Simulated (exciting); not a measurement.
## Electron–core-hole interaction in the Ag L₃ spectrum of AgI

Aim: the Ag L₃ absorption edge of AgI with the electron–hole interaction treated explicitly, and what each term of the kernel does.

Main program and level: exciting sodium; X-ray absorption, core-level Bethe-Salpeter equation, exchange and statically screened direct term, Tamm-Dancoff, all-electron LAPW+lo LDA.

This is a report of a sequence of runs, with most program output left out.

## (1) The structure

The structure is cubic, space group Fm-3m (No. 225). The conventional cell has a = 6.067 Å, b = 6.067 Å, c = 6.067 Å, α = 90.00°, β = 90.00°, γ = 90.00°. Nearest to I lie 6 Ag at 3.03 Å. Ag has 6 I at 3.03 Å nearest. Farther neighbours and most contacts between anions are not listed.

As a file:

```xyz
2
Lattice="0.0000 3.0335 3.0335 3.0335 0.0000 3.0335 3.0335 3.0335 0.0000" Properties=species:S:1:pos:R:3 pbc="T T T"
I     3.0335    3.0335    3.0335
Ag    0.0000    0.0000    0.0000
```

Differences between curves are given as r.m.s. difference over r.m.s. height.

## (2) The self-consistent potential

The species files are the program's own, with muffin-tin radii set in the input.

File input.xml:

```
<input>
  <title>AgI</title>
  <structure speciespath="." autormt="false" epslat="1.0e-5">
    <crystal>
      <basevect>0.0000000000 5.7324841980 5.7324841980</basevect>
      <basevect>5.7324841980 0.0000000000 5.7324841980</basevect>
      <basevect>5.7324841980 5.7324841980 0.0000000000</basevect>
    </crystal>
    <species speciesfile="I.xml" rmt="2.300">
      <atom coord="0.5000000000 0.5000000000 0.5000000000"/>
    </species>
    <species speciesfile="Ag.xml" rmt="2.300">
      <atom coord="0.0000000000 0.0000000000 0.0000000000"/>
    </species>
  </structure>
  <groundstate do="fromscratch" xctype="LDA_PW" ngridk="4 4 4" rgkmax="7" gmaxvr="14" nempty="8" swidth="0.001" maxscl="100" epsengy="1e-5"/>
</input>
```

Run with:

```
$ OMP_NUM_THREADS=1 mpirun -n 2 exciting
```

It took 18 s on 2 MPI ranks of Arm Neoverse V1, shared host.

The warnings file holds hints only, no warning.

The mesh shows a gap of 0.34 eV. Core levels (Dirac, from the valence top):

```csv
atom,level,energy (eV)
Ag,2s1/2,-3718.6
Ag,2p1/2,-3457.5
Ag,2p3/2,-3282.4
Ag,3s1/2,-677.7
Ag,3p1/2,-573.8
Ag,3p3/2,-542.8
Ag,3d3/2,-358.0
Ag,3d5/2,-351.8
```

## (3) A richer basis for the empty states

Each species file gets more local orbitals, built from u and its energy derivative at 0.15 Ha and u at 0.9 Ha.

input.xml is that of step 2.

File SPECIES.xml, added lines:

```
<lo l="L">  <!-- L = 0, 1, 2 -->
  <wf matchingOrder="0" trialEnergy="0.1500" searchE="false"/>
  <wf matchingOrder="1" trialEnergy="0.1500" searchE="false"/>
  <wf matchingOrder="0" trialEnergy="0.9000" searchE="false"/>
</lo>
```

Run with:

```
$ OMP_NUM_THREADS=1 mpirun -n 2 exciting
```

Wall time 20 s (2 MPI ranks).

Against the first ground state the total energy moves by -5 meV an atom and the gap by -0.01 eV.

## (4) Screening, kernels and BSE for Ag atom 2

The absorber has 6 I at 3.03 Å (octahedral, site symmetry m-3m).

input.xml, as its differences from that of step 3:

```diff
@@ -15,3 +15,19 @@
   </structure>
-  <groundstate do="fromscratch" xctype="LDA_PW" ngridk="4 4 4" rgkmax="7" gmaxvr="14" nempty="8" swidth="0.001" maxscl="100" epsengy="1e-5"/>
+  <groundstate do="skip" xctype="LDA_PW" ngridk="4 4 4" rgkmax="7" gmaxvr="14" nempty="8" swidth="0.001" maxscl="100" epsengy="1e-5"/>
+  <xs xstype="BSE" ngridk="4 4 4" ngridq="4 4 4" vkloff="0.097 0.273 0.493" rgkmax="7" nempty="25" gqmax="3" lmaxapwwf="5" lmaxemat="3" broad="0.04410" tevout="true">
+    <energywindow intv="120.197 121.814" points="439"/>
+    <screening screentype="full" nempty="45"/>
+    <BSE xas="true" xasspecies="2" xasatom="1" xasedge="L3" bsetype="singlet" nstlxas="1 21"/>
+    <qpointset>
+      <qpoint>0 0 0</qpoint>
+    </qpointset>
+    <plan>
+      <doonly task="xsgeneigvec"/>
+      <doonly task="writepmatxs"/>
+      <doonly task="scrgeneigvec"/>
+      <doonly task="scrwritepmat"/>
+      <doonly task="screen"/>
+      <doonly task="scrcoulint"/>
+    </plan>
+  </xs>
 </input>
```

File input.xml for the exchange start (cutoff and plan only):

```
  gqmax="2"
  <plan>
    <doonly task="exccoulint"/>
  </plan>
```

File input.xml for the last start (plan only):

```
  <plan>
    <doonly task="bse"/>
  </plan>
```

Run with:

```
$ OMP_NUM_THREADS=1 mpirun -n 2 exciting
$ OMP_NUM_THREADS=1 mpirun -n 2 exciting
$ OMP_NUM_THREADS=2 exciting
```

The job ended after 19 min (2 MPI ranks).

Wall time by task: xsgeneigvec 5.8 s, writepmatxs 11 s, scrgeneigvec 3.5 s, scrwritepmat 2.3 s, screen 94 s, scrcoulint 5 min, exccoulint 9.9 min, bse 2 min.

The Ag L₃ spectrum of Ag atom 2 (energy from the Kohn–Sham onset, core level to the lowest empty state found on the meshes used, 3282.74 eV; the ground-state mesh sets it, and the shifted mesh has its lowest transition 0.40 eV above it; Im ε scaled to the maximum of the singlet run; cut below the end of the band set):

```csv
E (eV),Im ε
-7.5,0.03
-7.0,0.03
-6.5,0.03
-6.0,0.03
-5.5,0.04
-5.0,0.04
-4.5,0.05
-4.0,0.05
-3.5,0.06
-3.0,0.06
-2.5,0.07
-2.0,0.09
-1.5,0.10
-1.0,0.13
-0.5,0.17
0.0,0.21
0.5,0.26
1.0,0.32
1.5,0.37
2.0,0.43
2.5,0.48
3.0,0.51
3.5,0.56
4.0,0.67
4.5,0.81
5.0,0.91
5.5,0.91
6.0,0.85
6.5,0.80
7.0,0.77
7.5,0.78
8.0,0.82
8.5,0.87
9.0,0.90
9.5,0.91
10.0,0.92
10.5,0.93
11.0,0.96
11.5,0.99
12.0,1.00
12.5,0.99
13.0,0.96
13.5,0.94
14.0,0.92
14.5,0.91
15.0,0.92
15.5,0.92
16.0,0.91
16.5,0.87
17.0,0.84
17.5,0.81
18.0,0.78
18.5,0.78
19.0,0.79
19.5,0.82
20.0,0.85
```

Maxima (height): 5.2 eV (0.92), 11.9 eV (1.00) and 15.4 eV (0.92).

The Hamiltonian has 5376 rows. The lowest groups of eigenvalues and the brightest ones, on the scale above (the program counts from the shifted mesh's onset, 0.40 eV higher). Core spinors bring spin-forbidden partners, so dark means forbidden by spin or by symmetry, and the shifted mesh splits states that symmetry would keep together:

```csv
energy (eV),states within 10 meV,relative strength
0.044,4,0.29
0.239,4,0.12
0.317,4,0.011
0.639,4,0.26
0.786,4,0.073
0.854,4,0.020
4.847,4,0.52
4.858,8,1.00
4.878,4,0.56
4.902,8,0.70
4.918,8,0.58
10.864,8,0.53
11.634,8,0.83
```

## (5) Independent particles

input.xml, as its differences from that of step 4:

```diff
@@ -19,3 +19,3 @@
     <screening screentype="full" nempty="45"/>
-    <BSE xas="true" xasspecies="2" xasatom="1" xasedge="L3" bsetype="singlet" nstlxas="1 21"/>
+    <BSE xas="true" xasspecies="2" xasatom="1" xasedge="L3" bsetype="IP" nstlxas="1 21"/>
     <qpointset>
@@ -24,8 +24,3 @@
     <plan>
-      <doonly task="xsgeneigvec"/>
-      <doonly task="writepmatxs"/>
-      <doonly task="scrgeneigvec"/>
-      <doonly task="scrwritepmat"/>
-      <doonly task="screen"/>
-      <doonly task="scrcoulint"/>
+      <doonly task="bse"/>
     </plan>
```

Run with:

```
$ OMP_NUM_THREADS=2 exciting
```

It took 3 s on 2 threads.

Maxima (height): 6.1 eV (0.69) and 16.4 eV (0.96); the curve is highest at the end of the window. Against the singlet run the r.m.s. difference is 18 %. The highest maximum lies at 16.4 eV (0.96), against 11.9 eV (1.00).

## (6) Exchange alone

input.xml, as its differences from that of step 5:

```diff
@@ -19,3 +19,3 @@
     <screening screentype="full" nempty="45"/>
-    <BSE xas="true" xasspecies="2" xasatom="1" xasedge="L3" bsetype="IP" nstlxas="1 21"/>
+    <BSE xas="true" xasspecies="2" xasatom="1" xasedge="L3" bsetype="RPA" nstlxas="1 21"/>
     <qpointset>
```

Run with:

```
$ OMP_NUM_THREADS=2 exciting
```

Wall time 2 min (2 threads).

Maxima (height): 6.1 eV (0.69) and 16.4 eV (0.96); the curve is highest at the end of the window. The spectrum is that of the independent-particle run within 1 %.

## (7) Direct term alone

input.xml, as its differences from that of step 6:

```diff
@@ -19,3 +19,3 @@
     <screening screentype="full" nempty="45"/>
-    <BSE xas="true" xasspecies="2" xasatom="1" xasedge="L3" bsetype="RPA" nstlxas="1 21"/>
+    <BSE xas="true" xasspecies="2" xasatom="1" xasedge="L3" bsetype="triplet" nstlxas="1 21"/>
     <qpointset>
```

Run with:

```
$ OMP_NUM_THREADS=2 exciting
```

It took 2 min on 2 threads.

Maxima (height): 5.2 eV (0.92), 11.9 eV (1.00) and 15.4 eV (0.92). The spectrum is that of the singlet run within 1 %.

## (8) Local-field cutoff

Changed against the first singlet run: cutoff of the screened term (bohr⁻¹) from 3 to 1.5 and cutoff of the exchange term (bohr⁻¹) from 2 to 1.5.

input.xml, as its differences from that of step 7:

```diff
@@ -16,6 +16,6 @@
   <groundstate do="skip" xctype="LDA_PW" ngridk="4 4 4" rgkmax="7" gmaxvr="14" nempty="8" swidth="0.001" maxscl="100" epsengy="1e-5"/>
-  <xs xstype="BSE" ngridk="4 4 4" ngridq="4 4 4" vkloff="0.097 0.273 0.493" rgkmax="7" nempty="25" gqmax="3" lmaxapwwf="5" lmaxemat="3" broad="0.04410" tevout="true">
+  <xs xstype="BSE" ngridk="4 4 4" ngridq="4 4 4" vkloff="0.097 0.273 0.493" rgkmax="7" nempty="25" gqmax="1.5" lmaxapwwf="5" lmaxemat="3" broad="0.04410" tevout="true">
     <energywindow intv="120.197 121.814" points="439"/>
     <screening screentype="full" nempty="45"/>
-    <BSE xas="true" xasspecies="2" xasatom="1" xasedge="L3" bsetype="triplet" nstlxas="1 21"/>
+    <BSE xas="true" xasspecies="2" xasatom="1" xasedge="L3" bsetype="singlet" nstlxas="1 21"/>
     <qpointset>
@@ -24,3 +24,6 @@
     <plan>
-      <doonly task="bse"/>
+      <doonly task="xsgeneigvec"/>
+      <doonly task="screen"/>
+      <doonly task="scrcoulint"/>
+      <doonly task="exccoulint"/>
     </plan>
```

File input.xml for the last start (plan only):

```
  <plan>
    <doonly task="bse"/>
  </plan>
```

Run with:

```
$ OMP_NUM_THREADS=1 mpirun -n 2 exciting
$ OMP_NUM_THREADS=2 exciting
```

The job ended after 6 min (2 MPI ranks).

Wall time by task: xsgeneigvec 5.8 s, screen 22 s, scrcoulint 62 s, exccoulint 2.5 min, bse 2 min.

These settings are cheaper. The spectrum differs from the singlet run by 5 % r.m.s. The highest maximum lies at 12.1 eV (0.99), against 11.9 eV (1.00). The first bright state moves from 0.04 to -0.15 eV. The kernels miss the short-range part of the Coulomb interaction, its components above their cutoff.

```csv
E (eV),first run,this run
-7.0,0.03,0.03
-6.0,0.03,0.03
-5.0,0.04,0.04
-4.0,0.05,0.05
-3.0,0.06,0.07
-2.0,0.09,0.09
-1.0,0.13,0.15
0.0,0.21,0.23
1.0,0.32,0.29
2.0,0.43,0.39
3.0,0.51,0.45
4.0,0.67,0.58
5.0,0.91,0.82
6.0,0.85,0.82
7.0,0.77,0.74
8.0,0.82,0.79
9.0,0.90,0.89
10.0,0.92,0.91
11.0,0.96,0.94
12.0,1.00,0.99
13.0,0.96,0.97
14.0,0.92,0.93
15.0,0.92,0.94
16.0,0.91,0.93
17.0,0.84,0.87
18.0,0.78,0.81
19.0,0.79,0.81
20.0,0.85,0.88
```

## (9) The levels of theory side by side

```csv
level,curve passes 0.15 (eV),highest maximum (eV),its height
IP,0.6,16.4,0.96
RPA,0.6,16.4,0.96
direct only,-0.7,11.9,1.00
singlet,-0.7,11.9,1.00
```

```csv
E (eV),IP,RPA,direct only,singlet
-7.0,0.02,0.02,0.03,0.03
-6.0,0.03,0.03,0.03,0.03
-5.0,0.03,0.03,0.04,0.04
-4.0,0.04,0.04,0.05,0.05
-3.0,0.05,0.05,0.06,0.06
-2.0,0.06,0.06,0.09,0.09
-1.0,0.08,0.08,0.13,0.13
0.0,0.12,0.12,0.21,0.21
1.0,0.19,0.19,0.32,0.32
2.0,0.29,0.29,0.43,0.43
3.0,0.37,0.37,0.51,0.51
4.0,0.41,0.41,0.67,0.67
5.0,0.55,0.55,0.91,0.91
6.0,0.69,0.69,0.85,0.85
7.0,0.65,0.65,0.77,0.77
8.0,0.64,0.64,0.82,0.82
9.0,0.73,0.73,0.90,0.90
10.0,0.80,0.80,0.92,0.92
11.0,0.83,0.83,0.96,0.96
12.0,0.87,0.87,1.00,1.00
13.0,0.91,0.91,0.96,0.96
14.0,0.91,0.91,0.92,0.92
15.0,0.91,0.91,0.92,0.92
16.0,0.96,0.96,0.91,0.91
17.0,0.95,0.95,0.84,0.84
18.0,0.91,0.91,0.78,0.78
19.0,0.88,0.88,0.79,0.79
20.0,0.93,0.93,0.85,0.85
```

## (10) What came out

| Quantity | Value |
| --- | --- |
| absorber and edge | Ag L₃, atom 2 |
| surroundings | 6 I at 3.03 Å (octahedral, site symmetry m-3m) |
| first bright state | 0.04 eV from the Kohn–Sham onset, on this mesh |
| highest maximum | 11.9 eV |
| cost of the BSE run | 19 min on 2 MPI ranks of Arm Neoverse V1, shared host; the last task ran on as many threads |

**Reading.** Is a core exciton bound? Undecided on this mesh: the first bright state (over 5 % of the brightest) lies at 0.04 eV from the Kohn–Sham onset and at -0.36 eV from the lowest bare transition of its own mesh. Exchange alone changes the independent-particle spectrum by 0.0 % r.m.s. Leaving exchange out of the full kernel changes the spectrum by 0.0 % r.m.s. A mesh of 64 points doesn't converge binding energies, and fine structure above the first lines is partly noise of the mesh. The kernel cutoff is low for a compact core orbital, so the effect of exchange is a lower bound. The zero comes from the unshifted 4×4×4 ground-state mesh; it is exact only where the band minimum lies on that mesh. The conduction states carry no spin here, so the exchange coupling to the spinor core hole is only partly held. This core level is treated alone, with no coupling to its spin–orbit partner. The Kohn–Sham onset, 3283 eV, is no photon energy (tabulated edge of the element: 3351 eV): the scale needs a rigid shift. Bands and screening come from semilocal DFT, whose small gap overscreens. Vibrations and energy-dependent lifetimes are left out. The structure is a published determination, not relaxed.

[Logs are printed without paths, hosts, clocks, repeated set-up lines and the standing remarks that a program may print on its own settings, such as how far it seeks lower states.]

[Hosts, paths, dates, database ids (printed as entryN), source tags and the programs' standing remarks are cut or masked in the printed files.]
